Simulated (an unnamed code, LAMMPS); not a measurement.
## Liquid (Cs,Li)Cl at 900 K (242 atoms): a reference run and its variants

Density of this cell: 2.21 g/cm³. The cell holds 242 atoms: 49 Cs, 72 Li and 121 Cl. Cell: a = 20.403 Å, b = 20.403 Å, c = 20.403 Å, α = 90.0°, β = 90.0°, γ = 90.0°. 242 atoms (49 Cs, 72 Li, 121 Cl) placed at random at 2.25 g/cm³, melted at 1600 K for 10 ps at fixed volume with the Lennard-Jones and Coulomb ion parameters for SPC/E (Joung and Cheatham, J. Phys. Chem. B 112, 9020 (2008)), full charges. Snapshot at the end of a hold of 15 ps at 900 K and zero pressure.

Geometry: as in the input.

Reference run: Kohn-Sham DFT, PBE, PAW (set soft_2), plane waves (unnamed code), cutoff 420 eV, Γ point, gaussian smearing of 0.05 eV.

| Quantity | Value |
| --- | --- |
| r.m.s. force component | 0.3245 eV/Å |
| SCF cycles | 8 |
| time | 73 s on 16 threads of Arm Neoverse V2, shared host |

**Question.** The same geometry is run again with each of these changes. How far do the results move, and how long does each run take?
- band solver Davidson
- double precision throughout
- exchange-correlation on the plain grid
- looser SCF threshold
- tighter SCF threshold
- more empty bands
- Anderson mixing
- support functions low
- support functions medium
- support functions high
- support functions, mixed precision
- support functions, no search for missed states
- truncated density matrix
- memory capped at 13.5 GiB
- memory capped at 7.9 GiB

Each row is set against the plane-wave reference (Kohn-Sham DFT, PBE, PAW (set soft_2), plane waves; r.m.s. force component 0.325 eV/Å). Energies are set beside the reference only for runs with its functional, potentials and electron count. Times are for 16 threads of Arm Neoverse V2, shared host.

| run | Δ force, r.m.s. (meV/Å) | share of r.m.s. force (%) | Δ energy (meV/atom) | cycles | time | host memory (GiB) |
| --- | --- | --- | --- | --- | --- | --- |
| reference | - | - | - | 8 | 73 s | 15 |
| band solver Davidson | 0.004 | 0.0012 | 0 | 8 | 4.2 min | 19 |
| double precision throughout | 0 | 0 | 0 | 8 | 4.1 min | 12 |
| exchange-correlation on the plain grid | 0.191 | 0.059 | -0.0123 | 8 | 72 s | 15 |
| looser SCF threshold | 0.037 | 0.0113 | 0 | 6 | 68 s | 15 |
| tighter SCF threshold | 0.002 | 7.0e-4 | 0 | 11 | 99 s | 15 |
| more empty bands | 0.001 | 2.0e-4 | 0 | 8 | 88 s | 17 |
| Anderson mixing | 0.004 | 0.0011 | 0 | 10 | 90 s | 15 |
| support functions low | 0.191 | 0.0589 | -0.0783 | 15 | 2 min | 8.8 |
| support functions medium | 0.172 | 0.0532 | -0.0773 | 18 | 2 min | 9.4 |
| support functions high | 0.049 | 0.015 | -0.0654 | 20 | 5.8 min | 18 |
| support functions, mixed precision | 0.172 | 0.0532 | -0.0773 | 18 | 2 min | 8.3 |
| support functions, no search for missed states | 0.172 | 0.0532 | -0.0773 | 18 | 1.9 min | 8.6 |
| truncated density matrix | 0.167 | 0.0513 | -0.0781 | 15 | 3.1 min | 9.6 |
| memory capped at 13.5 GiB | 0.002 | 7.0e-4 | 0 | 8 | 2.3 min | 12 |
| memory capped at 7.9 GiB | 0.002 | 6.0e-4 | 0 | 8 | 2.7 min | 7.0 |

Double precision throughout and more empty bands had no effect here: forces stay within 0.002 meV/Å and the energy within 0.002 meV/atom. Among numerical settings that move the forces the force difference runs from 0.002 meV/Å (tighter SCF threshold) to 0.19 meV/Å (exchange-correlation on the plain grid). At 242 atoms the fastest of the runs at a preset level, support functions medium, takes 1.6 times the time of plane waves, in 18 SCF cycles against 8. Differences between support functions and plane waves include what basis error the plane-wave run still has. 

[Hosts, paths, dates, database ids (printed as entryN), source tags and the programs' standing remarks are cut or masked in the printed files.]
